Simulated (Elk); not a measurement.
## SrFeO3: moments or none

Aim: find out whether SrFeO3 carries moments when they start parallel, and what they gain.

Program: Elk 11.2.3 (patched build). Level of theory: PBE with U = 5.40 eV, J = 0.90 eV on Fe d; all-electron APW+lo, Dirac cores, scalar-relativistic bands. Results are calculated unless marked as measured.

**Measured values to reproduce.**

“Neutron diffraction study of spin and charge ordering in SrFeO(3-delta)” (2012, arxiv:1207.0921) reports for SrFeO3, cubic perovskite, by single-crystal neutron diffraction (floating-zone crystal annealed at 5 kbar oxygen, 2 K): moment (ordered Fe4+ moment in helical phase I) 2.96 ± 0.012 μB.

## 1. Set-up

It takes space group Pm-3m (No. 221, cubic). The conventional cell has a = 3.829 Å, b = 3.829 Å, c = 3.829 Å, α = 90.00°, β = 90.00°, γ = 90.00°. Sr has 12 O at 2.71 Å nearest. Nearest to Fe lie 6 O at 1.91 Å. Nearest to O lie 2 Fe at 1.91 Å and 4 Sr at 2.71 Å. Farther neighbours and most contacts between anions are not listed.

The cell comes from a database of computed structures and need not be the stable phase.

## 2. Start 1: ferro +

The parallel start comes first: it fits the smallest cell, keeps the most symmetry and shows whether parallel moments form. A Hubbard term is added for the open shell, at a value in common use.

The last three numbers of an atom's line are a seed field in its sphere. It points against the wanted moment and shrinks by the factor reducebf each loop.

The input, elk.in:

```
tasks
  0

xctype
  20

reducebf
  0.6

epsengy
  1e-05

maxscl
  100

rgkmax
  7.0

nempty
  12

swidth
  0.003

lmaxi
  3

spinpol
  .true.

sppath
  './'

avec
  7.23540945153 0.00000000000 0.00000000000
  0.00000000000 7.23540945153 0.00000000000
  0.00000000000 0.00000000000 7.23540945153

atoms
  3
  'Sr.in'
  1
  0.0000000000 0.0000000000 0.0000000000   0.000000 0.000000 0.000000
  'Fe.in'
  1
  0.5000000000 0.5000000000 0.5000000000   0.000000 0.000000 -0.600000
  'O.in'
  3
  0.0000000000 0.5000000000 0.5000000000   0.000000 0.000000 0.000000
  0.5000000000 0.0000000000 0.5000000000   0.000000 0.000000 0.000000
  0.5000000000 0.5000000000 0.0000000000   0.000000 0.000000 0.000000

ngridk
  6 6 6

dft+u
  1 1
  2 2 0.198446 0.033074
```

The run is started by

```bash
OMP_NUM_THREADS=2 elk
```

Numbers of over 12 decimals in the logs are rounded to 6 here.

The log of the run:

```text
Warning(gndstate): forces or DFT+U at lmaxo under 8 : 6
  [figures from our tests cut]: type lmaxo 8 and lmaxapw 10

--- INFO.OUT ---
┌─────────────────────────┐
│ Elk code version 11.2.3 │
└─────────────────────────┘

All units are atomic (Hartree, Bohr, etc.)

┌─────────────────────────────────────────────────┐
│ Ground-state run starting from atomic densities │
└─────────────────────────────────────────────────┘

Lattice vectors :
   7.235409452       0.000000000       0.000000000
   0.000000000       7.235409452       0.000000000
   0.000000000       0.000000000       7.235409452

Reciprocal lattice vectors :
  0.8683938828       0.000000000       0.000000000
   0.000000000      0.8683938828       0.000000000
   0.000000000       0.000000000      0.8683938828

Unit cell volume      :    378.7820050
Brillouin zone volume :   0.6548627183

Muffin-tin inner radius fraction :   0.1000000000E-01

Nuclei treated as point charges

Species : 1 (Sr)
 parameters loaded from : Sr.in
 name : strontium
 nuclear charge    :   -38.00000000
 electronic charge :    38.00000000
 atomic mass :    159721.4892
 muffin-tin radius :    2.600000000
 number of radial points in muffin-tin :   1193
 inner part over the whole radius :   0.9909106339E-02
 number on inner part of muffin-tin    :    847
 approximate nuclear radius :   0.8067967193E-04
 number of mesh points to nuclear radius :    415
 atomic positions (lattice), magnetic fields (Cartesian) :
  1 :   0.00000000  0.00000000  0.00000000    0.00000000  0.00000000  0.00000000

Species : 2 (Fe)
 parameters loaded from : Fe.in
 name : iron
 nuclear charge    :   -26.00000000
 electronic charge :    26.00000000
 atomic mass :    101799.2075
 muffin-tin radius :    2.038688415
 number of radial points in muffin-tin :    993
 inner part over the whole radius :   0.9910363824E-02
 number on inner part of muffin-tin    :    697
 approximate nuclear radius :   0.7160107270E-04
 number of mesh points to nuclear radius :    335
 atomic positions (lattice), magnetic fields (Cartesian) :
  1 :   0.50000000  0.50000000  0.50000000    0.00000000  0.00000000 -0.60000000

Species : 3 (O)
 parameters loaded from : O.in
 name : oxygen
 nuclear charge    :   -8.000000000
 electronic charge :    8.000000000
 atomic mass :    29165.12205
 muffin-tin radius :    1.529016311
 number of radial points in muffin-tin :    593
 inner part over the whole radius :   0.9975473927E-02
 number on inner part of muffin-tin    :    406
 approximate nuclear radius :   0.5115538663E-04
 number of mesh points to nuclear radius :    175
 atomic positions (lattice), magnetic fields (Cartesian) :
  1 :   0.00000000  0.50000000  0.50000000    0.00000000  0.00000000  0.00000000
  2 :   0.50000000  0.00000000  0.50000000    0.00000000  0.00000000  0.00000000
  3 :   0.50000000  0.50000000  0.00000000    0.00000000  0.00000000  0.00000000

Total number of atoms per unit cell :    5
Total muffin-tin volume :    154.0357206
 ratio of muffin-tin to unit cell volume :   0.4066606083

Spin treatment :
 spin-polarised
 global magnetic field (Cartesian) :    0.000000000       0.000000000       0.000000000
 collinear magnetisation in z-direction

Number of Bravais lattice symmetries :   48
Number of crystal symmetries         :   48
Crystal has inversion symmetry
Real symmetric eigensolver will be used

k-point grid :      6     6     6
k-point offset :    0.000000000       0.000000000       0.000000000
k-point set is reduced with full crystal symmetry group
Total number of k-points :       20

Muffin-tin radius times maximum |G+k| :    7.000000000
 using average radius
Maximum |G+k| for APW functions       :    3.793734710
Maximum (1/2)|G+k|²                   :    7.196211524
Maximum |G| for potential and density :    12.00000000
Constant for pseudocharge density :    8
 order of it for each species :   15  15  15
 order of it for pair densities of each species (exact exchange by exxq0 0: 15) :   15  12   5
Radial integration step length :    1

G-vector grid sizes :     28    28    28
Number of G-vectors :    11067

Maximum angular momentum used for
 APW functions            :    8
 outer part of muffin-tin :    6
 inner part of muffin-tin :    3

Total nuclear charge    :   -88.00000000
Total core charge       :    44.00000000
Total valence charge    :    44.00000000
Total excess charge     :    0.000000000
Total electronic charge :    88.00000000

Effective Wigner radius, rₛ :    1.009111957

Number of empty states         :     60
Total number of valence states :    166
Total number of core states    :     44

Third-order local-orbitals added for an l without core states : T
Total number of local-orbitals :     55

Exchange-correlation functional :     20     0     0
 Perdew-Burke-Ernzerhof, Phys. Rev. Lett. 77, 3865 (1996)
 gradient requirement :    1
 generalised gradient approximation (GGA)

DFT+U calculation
 fully localised limit (FLL)
 see Phys. Rev. B 52, R5467 (1995)
 species : 2 (Fe), l = 2, U =   0.19844600, J =   0.03307400

Smearing type :    3
 Fermi-Dirac
Smearing width :   0.3000000000E-02
Effective electronic temperature (K) :    947.3250744

Mixing type :    3
 Broyden mixing, J. Phys. A: Math. Gen. 17, L317 (1984)

Kohn-Sham potential initialised from atomic data

┌──────────────────────────────┐
│ Self-consistent loop started │
└──────────────────────────────┘

┌─────────────────┐
│ Loop number : 1 │
└─────────────────┘

Energies :
 Fermi                       :     0.172789
 sum of occupied eigenvalues :     -2727.6993009289
 electron kinetic            :      4785.9716462582
 core electron kinetic       :      4553.6182051186
 Coulomb                     :     -9278.2985810320
 Coulomb potential           :     -7274.7581754247
 nuclear-nuclear             :     -659.97597515106
 electron-nuclear            :     -9977.5458914934
 Hartree                     :      1359.2232856124
 Madelung                    :     -5640.9194933197
 xc potential                :     -238.73517504525
 xc effective B-field        :    -0.240853
 external B-field            :      0.000000
 exchange                    :     -182.89756455310
 correlation                 :     -3.907298
 DFT+U                       :     0.266087
 electron entropic           :    -0.12658925274283E-02
 total energy                :     -4678.8669764492
 (external B-field energy excluded from total)

Density of states at Fermi energy :    44.11541928
 (states/Hartree/unit cell)

Estimated indirect band gap :   0.7445146014E-02
 from k-point 4 to k-point 14
Estimated direct band gap   :   0.1097829255E-01
 at k-point 3

Charges :
 core                        :    44.00000000
[...]
atom 3                    :   0.5812035760E-01
 total in muffin-tins        :    3.449201793
 total moment                :    3.666320179

┌─────────────────┐
│ Loop number : 2 │
└─────────────────┘

Energies :
 Fermi                       :     0.175115
 sum of occupied eigenvalues :     -2727.8990806738
 electron kinetic            :      4782.6165976899
 core electron kinetic       :      4551.1910475799
 Coulomb                     :     -9278.7840569267
 Coulomb potential           :     -7274.7986562353
 nuclear-nuclear             :     -659.97597515106
 electron-nuclear            :     -9978.4701989040
 Hartree                     :      1359.6621171283
 Madelung                    :     -5641.3847288090
 xc potential                :     -235.14824751890
 xc effective B-field        :    -0.304261
 external B-field            :      0.000000
 exchange                    :     -182.98693120926
 correlation                 :     -3.903271
 DFT+U                       :     0.282903
 electron entropic           :    -0.43751757037309E-03
 total energy                :     -4682.7751954931
 (external B-field energy excluded from total)

Density of states at Fermi energy :    13.57994534
 (states/Hartree/unit cell)

Estimated indirect band gap :   0.9675400101E-02
 from k-point 16 to k-point 4
Estimated direct band gap   :   0.3598866308E-01
 at k-point 12

Charges :
 core                        :    44.00000000
 valence                     :    44.00000000
 interstitial                :    6.878837885
 muffin-tins (core leakage)
  species : 1 (Sr)
   atom 1                    :    35.92502731     (  0.2925692281E-04)
  species : 2 (Fe)
   atom 1                    :    22.90636971     ( -0.2164178508E-06)
  species : 3 (O)
   atom 1                    :    7.429921699     ( -0.9052964600E-08)
   atom 2                    :    7.429921699     ( -0.9052964600E-08)
   atom 3                    :    7.429921699     ( -0.9052964600E-08)
 total in muffin-tins        :    81.12116212
 total calculated charge     :    87.99952852
 total charge                :    88.00000000
 error                       :   0.4714750422E-03

Moments :
 interstitial                :   0.2137055809
 muffin-tins
  species : 1 (Sr)
   atom 1                    :   0.4451883732E-02
  species : 2 (Fe)
   atom 1                    :    3.675374407
  species : 3 (O)
   atom 1                    :   0.3546160116E-01
   atom 2                    :   0.3546160116E-01
   atom 3                    :   0.3546160116E-01
 total in muffin-tins        :    3.786211094
 total moment                :    3.999916675

RMS change in Kohn-Sham potential (target) :    2.913169132     (  0.1000000000E-05)
Absolute change in total energy (target)   :    3.908219044     (  0.1000000000E-04)

[... loops 3 to 22 left out ...]

┌──────────────────┐
│ Loop number : 23 │
└──────────────────┘

Energies :
 Fermi                       :     0.251978
 sum of occupied eigenvalues :     -2717.9605343091
 electron kinetic            :      4790.8547225751
 core electron kinetic       :      4552.9565260952
 Coulomb                     :     -9282.7132493097
 Coulomb potential           :     -7265.9519034432
 nuclear-nuclear             :     -659.97597515106
 electron-nuclear            :     -9994.9918871015
 Hartree                     :      1372.2546129429
 Madelung                    :     -5649.7372975881
 xc potential                :     -242.56071179664
 xc effective B-field        :    -0.302641
 external B-field            :      0.000000
 exchange                    :     -183.00866568371
 correlation                 :     -3.927702
 DFT+U                       :     0.353757
 electron entropic           :    -0.55173815512725E-03
 total energy                :     -4678.4416885700
 (external B-field energy excluded from total)

Density of states at Fermi energy :    15.32520896
 (states/Hartree/unit cell)

Estimated indirect band gap :   0.8970657817E-02
 from k-point 20 to k-point 6
Estimated direct band gap   :   0.2958706788E-01
 at k-point 12

Charges :
 core                        :    44.00000000
 valence                     :    44.00000000
 interstitial                :    7.193904937
 muffin-tins (core leakage)
  species : 1 (Sr)
   atom 1                    :    36.03329129     (  0.2842345960E-04)
  species : 2 (Fe)
   atom 1                    :    23.95523286     ( -0.2164205597E-06)
  species : 3 (O)
   atom 1                    :    6.939190305     ( -0.2375273311E-08)
   atom 2                    :    6.939190305     ( -0.2375273311E-08)
   atom 3                    :    6.939190305     ( -0.2375273311E-08)
 total in muffin-tins        :    80.80609506
 total calculated charge     :    87.99968323
 total charge                :    88.00000000
 error                       :   0.3167700955E-03

Moments :
 interstitial                :   0.1446876035
 muffin-tins
  species : 1 (Sr)
   atom 1                    :   0.7830191953E-02
  species : 2 (Fe)
   atom 1                    :    3.696373461
  species : 3 (O)
   atom 1                    :   0.7382847278E-01
   atom 2                    :   0.7382847278E-01
   atom 3                    :   0.7382847278E-01
 total in muffin-tins        :    3.925689071
 total moment                :    4.070376675

RMS change in Kohn-Sham potential (target) :   0.5896698846E-06 (  0.1000000000E-05)
Absolute change in total energy (target)   :   0.5210537893E-05 (  0.1000000000E-04)

Convergence targets achieved

┌──────────────────┐
│ Loop number : 24 │
└──────────────────┘

Energies :
 Fermi                       :     0.251978
 sum of occupied eigenvalues :     -2717.9605438870
 electron kinetic            :      4790.8547281331
 core electron kinetic       :      4552.9565215180
 Coulomb                     :     -9282.7132639475
 Coulomb potential           :     -7265.9518952041
 nuclear-nuclear             :     -659.97597515106
 electron-nuclear            :     -9994.9919248826
 Hartree                     :      1372.2546360862
 Madelung                    :     -5649.7373163454
 xc potential                :     -242.56073688337
 xc effective B-field        :    -0.302640
 external B-field            :      0.000000
 exchange                    :     -183.00866627824
 correlation                 :     -3.927702
 DFT+U                       :     0.353757
 electron entropic           :    -0.55173791024057E-03
 total energy                :     -4678.4416983935
 (external B-field energy excluded from total)

Density of states at Fermi energy :    15.32516261
 (states/Hartree/unit cell)

Estimated indirect band gap :   0.8970872764E-02
 from k-point 20 to k-point 6
Estimated direct band gap   :   0.2958708883E-01
 at k-point 12

Charges :
 core                        :    44.00000000
 valence                     :    44.00000000
 interstitial                :    7.193904370
 muffin-tins (core leakage)
  species : 1 (Sr)
   atom 1                    :    36.03329124     (  0.2842346202E-04)
  species : 2 (Fe)
   atom 1                    :    23.95523433     ( -0.2164208617E-06)
  species : 3 (O)
   atom 1                    :    6.939190023     ( -0.2375450503E-08)
   atom 2                    :    6.939190023     ( -0.2375450503E-08)
   atom 3                    :    6.939190023     ( -0.2375450503E-08)
 total in muffin-tins        :    80.80609563
 total calculated charge     :    87.99968323
 total charge                :    88.00000000
 error                       :   0.3167698787E-03

Moments :
 interstitial                :   0.1446887760
 muffin-tins
  species : 1 (Sr)
   atom 1                    :   0.7830380212E-02
  species : 2 (Fe)
   atom 1                    :    3.696368097
  species : 3 (O)
   atom 1                    :   0.7382926898E-01
   atom 2                    :   0.7382926898E-01
   atom 3                    :   0.7382926898E-01
 total in muffin-tins        :    3.925686285
 total moment                :    4.070375061

┌──────────────────────────────┐
│ Self-consistent loop stopped │
└──────────────────────────────┘

Warning : forces or DFT+U at lmaxo under 8 : 6

Wrote STATE.OUT
```

Run time: 5.6 min. Hardware: 2 threads of Arm Neoverse V1, shared host; peak memory 0.25 GiB; 11 min of CPU time.

Spin moment in the muffin-tin sphere by atom:

```
atom  spin moment in the muffin-tin sphere (μB)
 Sr1                                       0.01
 Fe2                                       3.70
  O3                                       0.07
  O4                                       0.07
  O5                                       0.07
```

This step gave:

```
density of states at the Fermi level : 0.5632 states/eV/cell
moment between the spheres           : 0.1447 μB
magnetization                        : 4.070 μB
final state                          : ferromagnetic
```

After 24 cycles the largest moment stands at 3.70 μB.

(Continued in part 2 of 2.)

[Logs and program files are shortened in this print: banners, set-up blocks, solver, clock and traceback lines can be left out without a mark of their own.]

[Logs are printed without paths, hosts, clocks, repeated set-up lines and the standing remarks that a program may print on its own settings, such as how far it seeks lower states.]

[Hosts, paths, dates, database ids (printed as entryN), source tags and the programs' standing remarks are cut or masked in the printed files.]

[Where a cell is said to come from a database of computed structures, the database is the Materials Project.]
